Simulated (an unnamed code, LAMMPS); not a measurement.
## A frame of liquid CsBr from 1100 K, run at 600 K (78 atoms): a short ab initio trajectory

Aim: follow a frame of liquid CsBr from 1100 K, run at 600 K (78 atoms) for a short time with forces from DFT, then look at structure and electrons in the last frame.

Main program and level: unnamed code; Kohn-Sham DFT, PBE, PAW (set soft_2), plane waves.

## (1) Starting point

The cell holds 78 atoms: 39 Cs and 39 Br. Its edges and angles: a = 16.821 Å, b = 16.821 Å, c = 16.821 Å, α = 90.0°, β = 90.0°, γ = 90.0°. 78 atoms (39 Cs, 39 Br) placed at random at 3.18 g/cm³, melted at 1600 K for 10 ps at fixed volume with the Lennard-Jones and Coulomb ion parameters for SPC/E (Joung and Cheatham, J. Phys. Chem. B 112, 9020 (2008)), full charges. Snapshot at the end of a hold of 15 ps at 1100 K and zero pressure.

What the set-up can't give: The starting topology of bonds comes from the classical model, and needn't be the one that DFT or experiment would give. The cell was made at 1100 K but the dynamics is set to 600 K: the trajectory isn't one at 1100 K. The ion parameters were fitted for water, not for melts, so the density of this cell may lie well off the real melt's. Sampling is at Γ alone, for a cell whose shortest periodic width is 17 Å. No spin–orbit coupling is included, so levels derived from the heavy atoms are approximate.

## (2) Making the structure

A classical potential makes the cell.

This step: classical MD, Lennard-Jones and Coulomb ion parameters for SPC/E (Joung and Cheatham, J. Phys. Chem. B 112, 9020 (2008)), full charges (LAMMPS 22 Jul 2025 - Update 4).

The input, in.lmp:

```
# melt-quench of Cs39Br39
units metal
atom_style charge
boundary p p p
region box block 0 16.3108 0 16.3108 0 16.3108
create_box 2 box
mass 1 132.9055   # Cs
mass 2 79.9040   # Br
create_atoms 1 random 39 885883 NULL overlap 2.2 maxtry 2000
create_atoms 2 random 39 885890 NULL overlap 2.2 maxtry 2000
pair_style lj/cut/coul/long 9.0
pair_modify mix arithmetic tail yes
pair_coeff 1 1 0.003897 3.6010   # Cs
pair_coeff 2 2 0.001169 4.9017   # Br
set type 1 charge 1
set type 2 charge -1
kspace_style pppm 1.0e-4
neigh_modify delay 0 every 1 check yes
thermo_style custom step time temp pe press density
thermo_modify norm yes
timestep 0.002
thermo 100
min_style cg
minimize 1e-4 1e-4 200 2000
reset_timestep 0
velocity all create 1600 885884 mom yes dist gaussian
fix lim all nve/limit 0.05
fix lan all langevin 1600 1600 0.2 885885 zero yes
thermo 500
run 1000 post no
unfix lim
unfix lan
thermo 833
fix md all nvt temp 1600 1600 0.2
# [... 18 lines left out ...]
compute msd all msd com yes
thermo 1875
fix md all npt temp 1100 1100 0.2 iso 0 0 2
run 7500 post no
print "== T1100: mean square displacement over the hold $(c_msd[4]:%.2f) A^2"
unfix md
uncompute msd
write_dump all custom T1100.dump id type xs ys zs modify sort id
```

Started as:

```console
> lmp -in in.lmp -log none -nocite
```

Numbers of over 12 decimals in the logs are rounded to 6 here.

The program printed:

```text
LAMMPS (22 Jul 2025 - Update 4)
Created orthogonal box = (0 0 0) to (16.3108 16.3108 16.3108)
Created 39 atoms
Created 39 atoms
PPPM initialization ...
  G vector (1/distance) = 0.31571411
  grid = 12 12 12
  estimated relative force accuracy = 3.935823e-05
   Step          Time           Temp          PotEng         Press         Density
         0   0              0              7.727345       951399.96      3.1759883
        97   0.194          0             -3.2532063     -5834.8704      3.1759883
97 steps with 78 atoms
Minimization stats:
  Stopping criterion = energy tolerance
  Energy initial, next-to-last, final =
[... 33 lines left out ...]
== T1300: mean square displacement over the hold 59.42 A^2
   Step          Time           Temp          PotEng         Press         Density
[... 5 lines left out ...]
2500 steps with 78 atoms
   Step          Time           Temp          PotEng         Press         Density
[... 2 lines left out ...]
     20625   41.25          1054.4421     -3.0987446     -1721.3726      2.9001846
     22500   45             1133.0709     -3.0947308      1567.3252      2.992848
     24375   48.75          1206.5479     -3.0805734      241.62272      2.9440082
     26000   52             1045.9804     -3.0913389     -1130.0853      2.8955287
7500 steps with 78 atoms
== T1100: mean square displacement over the hold 33.09 A^2
```

## (3) Dynamics started at 600 K

A Langevin thermostat couples each atom to a heat bath, at the price of damped dynamics. The time step is 2.0 fs.

The input, input.yaml:

```yaml
crystal:
  lattice:
    - [16.82128, 0.0, 0.0]
    - [0.0, 16.82128, 0.0]
    - [0.0, 0.0, 16.82128]
  atoms:
    - { symbol: Cs, position: [0.45352, 0.6932, 0.12847] }
    - { symbol: Cs, position: [0.0876, 0.16608, 0.63699] }
    - { symbol: Cs, position: [0.43676, 0.48384, 0.2779] }
    - { symbol: Cs, position: [0.50671, 0.02348, 0.11187] }
    - { symbol: Cs, position: [0.53144, 0.70433, 0.83062] }
    - { symbol: Cs, position: [0.16248, 0.36106, 0.55438] }
    - { symbol: Cs, position: [0.56646, 0.00379, 0.51518] }
    - { symbol: Cs, position: [0.48853, 0.28329, 0.58434] }
    - { symbol: Cs, position: [0.56344, 0.95504, 0.78748] }
    - { symbol: Cs, position: [0.99806, 0.91773, 0.49922] }
    - { symbol: Cs, position: [0.27503, 0.95558, 0.60544] }
    - { symbol: Cs, position: [0.75038, 0.55698, 0.21331] }
    - { symbol: Cs, position: [0.772, 0.17536, 0.65088] }
    - { symbol: Cs, position: [0.80465, 0.12312, 0.34166] }
    - { symbol: Cs, position: [0.59725, 0.23294, 0.31412] }
    - { symbol: Cs, position: [0.90294, 0.41214, 0.39866] }
    - { symbol: Cs, position: [0.79753, 0.72344, 0.96029] }
    - { symbol: Cs, position: [0.12553, 0.58455, 0.14522] }
    - { symbol: Cs, position: [0.50169, 0.78126, 0.37544] }
    - { symbol: Cs, position: [0.51317, 0.4065, 0.02988] }
    - { symbol: Cs, position: [0.82622, 0.82377, 0.68627] }
    - { symbol: Cs, position: [0.03927, 0.68663, 0.86955] }
    - { symbol: Cs, position: [0.77588, 0.21635, 0.0864] }
    - { symbol: Cs, position: [0.91839, 0.56432, 0.67052] }
    - { symbol: Cs, position: [0.9518, 0.02393, 0.85011] }
    - { symbol: Cs, position: [0.27724, 0.87613, 0.97417] }
    - { symbol: Cs, position: [0.25614, 0.44919, 0.94701] }
    - { symbol: Cs, position: [0.02247, 0.03062, 0.17315] }
    - { symbol: Cs, position: [0.63918, 0.5853, 0.54204] }
    - { symbol: Cs, position: [0.33443, 0.11286, 0.2994] }
    - { symbol: Cs, position: [0.68194, 0.47706, 0.82302] }
    - { symbol: Cs, position: [0.23451, 0.11105, 0.92818] }
    - { symbol: Cs, position: [0.25465, 0.29848, 0.14167] }
    - { symbol: Cs, position: [0.81312, 0.76808, 0.37225] }
    - { symbol: Cs, position: [0.00605, 0.6576, 0.41081] }
    - { symbol: Cs, position: [0.30488, 0.60126, 0.66368] }
    - { symbol: Cs, position: [0.7698, 0.94112, 0.00971] }
    - { symbol: Cs, position: [0.97825, 0.36359, 0.88678] }
    - { symbol: Cs, position: [0.49787, 0.20719, 0.82001] }
    - { symbol: Br, position: [0.69558, 0.05661, 0.1978] }
    - { symbol: Br, position: [0.96825, 0.31269, 0.69521] }
    - { symbol: Br, position: [0.12649, 0.54406, 0.6307] }
    - { symbol: Br, position: [0.37594, 0.51646, 0.81529] }
    - { symbol: Br, position: [0.56034, 0.60462, 0.99644] }
    - { symbol: Br, position: [0.91232, 0.01919, 0.68197] }
    - { symbol: Br, position: [0.21952, 0.0314, 0.13049] }
    - { symbol: Br, position: [0.38098, 0.27945, 0.36221] }
    - { symbol: Br, position: [0.65713, 0.18152, 0.47745] }
    - { symbol: Br, position: [0.9354, 0.84878, 0.91963] }
    - { symbol: Br, position: [0.16862, 0.94889, 0.81663] }
    - { symbol: Br, position: [0.46108, 0.9512, 0.29264] }
    - { symbol: Br, position: [0.41434, 0.8005, 0.66152] }
    - { symbol: Br, position: [0.94669, 0.73286, 0.58333] }
    - { symbol: Br, position: [0.70374, 0.85089, 0.83258] }
    - { symbol: Br, position: [0.01328, 0.23194, 0.45299] }
    - { symbol: Br, position: [0.09303, 0.36868, 0.05391] }
    - { symbol: Br, position: [0.3641, 0.27856, 0.93599] }
    - { symbol: Br, position: [0.70554, 0.36069, 0.99579] }
    - { symbol: Br, position: [0.93336, 0.11321, 0.00987] }
    - { symbol: Br, position: [0.4686, 0.89531, 0.96862] }
    - { symbol: Br, position: [0.81169, 0.7249, 0.17312] }
    - { symbol: Br, position: [0.80534, 0.57505, 0.42301] }
    - { symbol: Br, position: [0.70824, 0.83776, 0.51568] }
    - { symbol: Br, position: [0.44543, 0.25661, 0.15172] }
    - { symbol: Br, position: [0.77253, 0.29929, 0.2754] }
    - { symbol: Br, position: [0.30905, 0.50394, 0.13926] }
    - { symbol: Br, position: [0.90567, 0.55032, 0.88933] }
    - { symbol: Br, position: [0.68694, 0.63839, 0.73204] }
    - { symbol: Br, position: [0.95461, 0.85608, 0.31919] }
    - { symbol: Br, position: [0.26076, 0.20738, 0.70087] }
    - { symbol: Br, position: [0.45122, 0.60954, 0.4852] }
    - { symbol: Br, position: [0.47254, 0.10633, 0.65819] }
    - { symbol: Br, position: [0.18455, 0.00248, 0.42673] }
    - { symbol: Br, position: [0.67591, 0.11165, 0.87483] }
    - { symbol: Br, position: [0.16948, 0.70425, 0.9904] }
    - { symbol: Br, position: [0.06682, 0.5057, 0.34093] }
    - { symbol: Br, position: [0.65293, 0.34461, 0.67029] }
    - { symbol: Br, position: [0.55418, 0.62411, 0.27504] }
kpoints:
  mp_grid: { grid: [1, 1, 1] }
hamiltonian:
  xc: pbe
scf:
  occupations: { method: gaussian, width: 0.05 }
output:
  forces: true
  stress: true
md:
  timestep: 2.0
  n_steps: 46
  ensemble: nvt_langevin
  temperature: 600
  initial_velocities: maxwell_boltzmann
  seed: 9426
```

Started as:

```console
> dft run input.yaml --threads 4 --pin off --max-ram 8192MiB --backend cpu --events-out ev --progress --plain --runs-dir out
```

The program printed:

```text
Warning: md: disabling space-group detection — thermal motion breaks the input geometry's symmetry, so no spatial operation reduces the k-mesh or symmetrises the density; time reversal is kept, so that k and −k are solved as one point where they differ and the mesh holds both, and exact exchange and, on two spinor components, a DFT+U term hold to it where the run has them: [...]
Warning: output.stress: scf.convergence.dr2_threshold = 7.8e-8 eV (the default of an md: trajectory) is looser than the 7.8e-9 eV advised for a printed stress (1e-10 eV for each atom of the cell: 78). What an SCF threshold leaves in a stress goes as its square root, and in the free energy as the threshold itself, and one threshold admits the most on a small cell: [...]
Engine: dft, x86_64-unknown-linux-gnu
Pseudopotentials: kind: paw
Pseudopotential: Cs, paw, valence charge 9, recommended cutoff 420 eV (normal), Cs.paw
Pseudopotential: Br, paw, valence charge 7, recommended cutoff 420 eV (normal), Br.paw
[... 5 lines on functional and potentials left out ...]
Crystal: 78 atoms, lattice volume = 4759.673 Å³
Basis set: ecut = 420 eV, 93165 PW (Γ), exchange–correlation on 240×240×240 points (8 copies of the dense FFT grid, shifted against one another)
Bands: 390, of which v1, the nominal top of the filled ones, is band 312 counted from 1 (311 counted from 0)
Symmetry: 1 space group operations
k-points: 1
[... 5 lines on functional and potentials left out ...]
Initial density: superposition of atomic densities (neutral atoms: chi_scale 0, normalization atom), corrected by the library's trained network
Initial wavefunctions: pseudopotential atomic-orbital guess
Functional: x = pbe(κ = 0.804, μ = 0.219515), c = pbe(β = 0.066725)
SCF iter   1: F=—  HF=-329826.248441 eV  |F-HF|=—  |Δ(HF+E_count)|=         —  Δρ=7.34e-4  dr2=9.39e-2  ethr=1.77e-3  ⟨swp⟩=10.0  Hψ=2172  notcnv=0  defer=37
preconditioner: auto → Resta (q_TF=auto, 1.945 Å⁻¹)  ε∞=2.5  [insulator: Δε(μ)=2.951 eV  Ē_g=10.317 eV  σ=0.050 eV  W_gap=1.00  n_scr=618 (ndim 8)  ℏωp=12.6 eV  f_vac=0.257  D(μ)=0.00/eV (n_scr^D=0)  ε∞_Penn≈2.5]
SCF iter   2: F=—  HF=-329826.231182 eV  |F-HF|=—  |Δ(HF+E_count)|=   1.73e-2  Δρ=3.32e-4  dr2=1.82e-2  ethr=1.51e-5  ⟨swp⟩=2.0  Hψ=729  notcnv=0  defer=71
SCF iter   3: F=—  HF=-329826.232168 eV  |F-HF|=—  |Δ(HF+E_count)|=   9.87e-4  Δρ=1.10e-4  dr2=1.92e-3  ethr=2.92e-6  ⟨swp⟩=2.0  Hψ=551  notcnv=0  defer=71
SCF iter   4: F=—  HF=-329826.232533 eV  |F-HF|=—  |Δ(HF+E_count)|=   3.64e-4  Δρ=3.32e-5  dr2=1.08e-4  ethr=3.07e-7  ⟨swp⟩=2.0  Hψ=638  notcnv=0  defer=71
SCF iter   5: F=—  HF=-329826.232584 eV  |F-HF|=—  |Δ(HF+E_count)|=   5.14e-5  Δρ=8.98e-6  dr2=8.58e-6  ethr=1.73e-8  ⟨swp⟩=2.0  Hψ=592  notcnv=0  defer=71
SCF iter   6: F=—  HF=-329826.232790 eV  |F-HF|=—  |Δ(HF+E_count)|=   2.06e-4  Δρ=2.30e-6  dr2=4.46e-7  ethr=1.38e-9  ⟨swp⟩=2.0  Hψ=651  notcnv=0  defer=71
SCF iter   7: F=-329826.232790 eV  HF=-329826.232790 eV  |F-HF|=1.05e-8  |Δ(HF+E_count)|=   2.19e-7  Δρ=6.61e-7  dr2=4.73e-8  ethr=1.25e-11  ⟨swp⟩=5.0  Hψ=1333  notcnv=0
SCF 1 converged in 7 iterations: F = -329826.232790 eV  dr2 = 4.73e-8
  greatest PAW one-centre occupation: 0.926 electrons in one spin orbital (limit 2), on the Cs atom at site 24 (counted from 0), in its partial waves of l = 0
md step     0: t =     0.00 fs  T =   592.3 K  F+E_penalty+E_count = -329826.23279037 eV  E_kin = 5.971812 eV  P_inst = 1.2485 GPa  (7 SCF iters)
[... from here on, the SCF cycles and remarks between the steps are left out ...]
md step     1: t =     2.00 fs  T =   593.8 K  F+E_penalty+E_count = -329826.21116343 eV  E_kin = 5.986531 eV  P_inst = 1.2502 GPa  (6 SCF iters)
md step     2: t =     4.00 fs  T =   598.3 K  F+E_penalty+E_count = -329826.19466964 eV  E_kin = 6.031788 eV  P_inst = 1.2519 GPa  (6 SCF iters)
md step     3: t =     6.00 fs  T =   583.4 K  F+E_penalty+E_count = -329826.18273017 eV  E_kin = 5.881765 eV  P_inst = 1.2485 GPa  (6 SCF iters)
md step     4: t =     8.00 fs  T =   598.8 K  F+E_penalty+E_count = -329826.18266483 eV  E_kin = 6.036813 eV  P_inst = 1.2503 GPa  (6 SCF iters)
md step     5: t =    10.00 fs  T =   613.0 K  F+E_penalty+E_count = -329826.19952522 eV  E_kin = 6.180806 eV  P_inst = 1.2497 GPa  (4 SCF iters)
md step     6: t =    12.00 fs  T =   607.0 K  F+E_penalty+E_count = -329826.22630907 eV  E_kin = 6.119652 eV  P_inst = 1.2430 GPa  (4 SCF iters)
md step     7: t =    14.00 fs  T =   605.4 K  F+E_penalty+E_count = -329826.26537895 eV  E_kin = 6.104205 eV  P_inst = 1.2356 GPa  (4 SCF iters)
md step     8: t =    16.00 fs  T =   628.8 K  F+E_penalty+E_count = -329826.32009197 eV  E_kin = 6.339785 eV  P_inst = 1.2318 GPa  (4 SCF iters)
md step     9: t =    18.00 fs  T =   647.2 K  F+E_penalty+E_count = -329826.38003292 eV  E_kin = 6.525028 eV  P_inst = 1.2260 GPa  (4 SCF iters)
md step    10: t =    20.00 fs  T =   656.9 K  F+E_penalty+E_count = -329826.44344285 eV  E_kin = 6.623342 eV  P_inst = 1.2176 GPa  (6 SCF iters)
md step    11: t =    22.00 fs  T =   667.9 K  F+E_penalty+E_count = -329826.51480582 eV  E_kin = 6.734080 eV  P_inst = 1.2084 GPa  (4 SCF iters)
md step    12: t =    24.00 fs  T =   669.5 K  F+E_penalty+E_count = -329826.59111874 eV  E_kin = 6.749851 eV  P_inst = 1.1964 GPa  (4 SCF iters)
md step    13: t =    26.00 fs  T =   707.8 K  F+E_penalty+E_count = -329826.67596872 eV  E_kin = 7.136309 eV  P_inst = 1.1916 GPa  (4 SCF iters)
md step    14: t =    28.00 fs  T =   690.7 K  F+E_penalty+E_count = -329826.76888424 eV  E_kin = 6.964138 eV  P_inst = 1.1729 GPa  (4 SCF iters)
md step    15: t =    30.00 fs  T =   693.9 K  F+E_penalty+E_count = -329826.86361713 eV  E_kin = 6.996480 eV  P_inst = 1.1586 GPa  (4 SCF iters)
md step    16: t =    32.00 fs  T =   710.9 K  F+E_penalty+E_count = -329826.96504654 eV  E_kin = 7.167598 eV  P_inst = 1.1464 GPa  (4 SCF iters)
md step    17: t =    34.00 fs  T =   686.8 K  F+E_penalty+E_count = -329827.07266860 eV  E_kin = 6.924631 eV  P_inst = 1.1241 GPa  (4 SCF iters)
md step    18: t =    36.00 fs  T =   701.3 K  F+E_penalty+E_count = -329827.18061401 eV  E_kin = 7.070337 eV  P_inst = 1.1103 GPa  (4 SCF iters)
md step    19: t =    38.00 fs  T =   696.9 K  F+E_penalty+E_count = -329827.28991177 eV  E_kin = 7.026080 eV  P_inst = 1.0924 GPa  (4 SCF iters)
md step    20: t =    40.00 fs  T =   719.9 K  F+E_penalty+E_count = -329827.39983354 eV  E_kin = 7.258020 eV  P_inst = 1.0807 GPa  (6 SCF iters)
md step    21: t =    42.00 fs  T =   703.1 K  F+E_penalty+E_count = -329827.50953167 eV  E_kin = 7.089063 eV  P_inst = 1.0599 GPa  (4 SCF iters)
md step    22: t =    44.00 fs  T =   690.4 K  F+E_penalty+E_count = -329827.61369343 eV  E_kin = 6.961208 eV  P_inst = 1.0409 GPa  (4 SCF iters)
md step    23: t =    46.00 fs  T =   693.1 K  F+E_penalty+E_count = -329827.71318223 eV  E_kin = 6.987771 eV  P_inst = 1.0261 GPa  (4 SCF iters)
[...]
md step    39: t =    78.00 fs  T =   715.3 K  F+E_penalty+E_count = -329828.93589707 eV  E_kin = 7.212065 eV  P_inst = 0.8157 GPa  (4 SCF iters)
md step    40: t =    80.00 fs  T =   729.6 K  F+E_penalty+E_count = -329828.96629076 eV  E_kin = 7.355797 eV  P_inst = 0.8098 GPa  (6 SCF iters)
md step    41: t =    82.00 fs  T =   728.8 K  F+E_penalty+E_count = -329828.99397806 eV  E_kin = 7.348294 eV  P_inst = 0.8010 GPa  (4 SCF iters)
md step    42: t =    84.00 fs  T =   716.2 K  F+E_penalty+E_count = -329829.02047309 eV  E_kin = 7.220872 eV  P_inst = 0.7901 GPa  (4 SCF iters)
md step    43: t =    86.00 fs  T =   718.7 K  F+E_penalty+E_count = -329829.04634540 eV  E_kin = 7.245805 eV  P_inst = 0.7833 GPa  (4 SCF iters)
md step    44: t =    88.00 fs  T =   703.8 K  F+E_penalty+E_count = -329829.07165610 eV  E_kin = 7.095776 eV  P_inst = 0.7727 GPa  (4 SCF iters)
md step    45: t =    90.00 fs  T =   693.1 K  F+E_penalty+E_count = -329829.09606655 eV  E_kin = 6.987601 eV  P_inst = 0.7631 GPa  (4 SCF iters)
md step    46: t =    92.00 fs  T =   678.9 K  F+E_penalty+E_count = -329829.11827420 eV  E_kin = 6.844596 eV  P_inst = 0.7531 GPa  (6 SCF iters)
SCF converged after 6 iterations
Free energy (F): -329829.118274 eV
Harris-Foulkes:  -329829.118274 eV  (|F-HF|=2.91e-9)
Internal energy: -329829.118274 eV  (E = F + TS)
E sigma→0 (E₀):  -329829.118274 eV
Fermi energy:    2.150727 eV
--- Per-component energies (eV) ---
  E_band       = -4108.258836
  E_kinetic    = 10792.318963
  E_local      = -28873.969527  (includes V_loc(G=0)·N_el)
  E_nonlocal   = 3914.085739
  E_hartree    = 10167.744257
  E_xc         = -17151.296216
  E_vxc        = -9017.310357  (∫ρ·V_xc dr)
  E_paw        = -285218.861516  (= ΣΔE_a)
  E_vpaw       = -1258.871004  (= ΣTr[D̂ρ^β])
  E_aug_tail   = -0.000062  (compensation charges beyond the density's cutoff)
  E_ewald      = -23459.139911
  E_smearing   = -0.000000  (= −TS)
  E_closure    = -0.000000  (closes the sum)
  Σ components = -329829.118274   (vs F -329829.118274, Δ=0.00e0)
--- Forces (eV/Å), atoms counted from 1 ---
  atom   1  Cs    -0.06790215     0.06927804    -0.10922445
  atom   2  Cs     0.13423638    -0.55344876     0.56141864
  atom   3  Cs     0.06468100    -0.17147567     0.52787036
  atom   4  Cs    -0.29044667     0.04081016    -0.16808943
  atom   5  Cs    -0.17636412    -0.21852526     0.30027542
  atom   6  Cs    -0.22335881     0.07873105    -0.09575738
  atom   7  Cs    -0.33760570     0.12626577    -0.44287318
  atom   8  Cs    -0.01617803    -0.06239885    -0.04034414
  atom   9  Cs     0.19854088    -0.09827533    -0.48032596
  atom  10  Cs     0.21815553     0.35186213    -0.37158637
  atom  11  Cs     0.09910343     0.07731670     0.27516733
  atom  12  Cs     0.05356091    -0.14368684    -0.65460313
  atom  13  Cs     0.12911157     0.27143152     0.48877584
  atom  14  Cs     0.31378189     0.09869760     0.34131314
[...]
atom  77  Br    -0.10446279     0.00954560     0.00678158
  atom  78  Br    -0.17119046     0.11831761    -0.11164938
  max |Σ_I F_I| component: 2.59e-5 eV/Å
--- Stress (GPa, compression-positive) ---
        0.516723      -0.124569       0.042867
       -0.124569       0.605917       0.115323
        0.042867       0.115323       0.675917
  P = ⅓ Tr σ = 0.5995 GPa (5.995 kbar)
--- MD trajectory: 46 steps, t = 0.0 → 92.0 fs ---
  final state: T = 678.9 K   F+E_penalty+E_count = -329829.11827420 eV   E_kin = 6.844596 eV
```

The job ended after 42 min (4 threads of Intel Xeon Platinum 8488C (Sapphire Rapids), shared host; peak memory 5.6 GiB).

The column dr2 measures how far the density is from self-consistency, as an energy; F and HF (Harris–Foulkes) agree once it is small.

The program notes that the SCF threshold is loose for the stress and it switched symmetry off.

Rows from the run:

| time (fs) | T (K) | potential (meV/atom) |
| --- | --- | --- |
| 0.0 | 592 | 0.0 |
| 6.0 | 583 | 0.6 |
| 12.0 | 607 | 0.1 |
| 18.0 | 647 | -1.9 |
| 24.0 | 669 | -4.6 |
| 30.0 | 694 | -8.1 |
| 36.0 | 701 | -12.2 |
| 42.0 | 703 | -16.4 |
| 50.0 | 716 | -21.5 |
| 56.0 | 725 | -25.2 |
| 62.0 | 750 | -28.6 |
| 68.0 | 714 | -31.5 |
| 74.0 | 742 | -33.7 |
| 80.0 | 730 | -35.0 |
| 86.0 | 719 | -36.1 |
| 92.0 | 679 | -37.0 |

Mean square displacement from the first frame to the last: Cs 0.063 Å², Br 0.15 Å².

(Part 1 of 2 ends here.)

[Logs are printed without paths, hosts, clocks, repeated set-up lines and the standing remarks that a program may print on its own settings, such as how far it seeks lower states.]

[Hosts, paths, dates, database ids (printed as entryN), source tags and the programs' standing remarks are cut or masked in the printed files.]
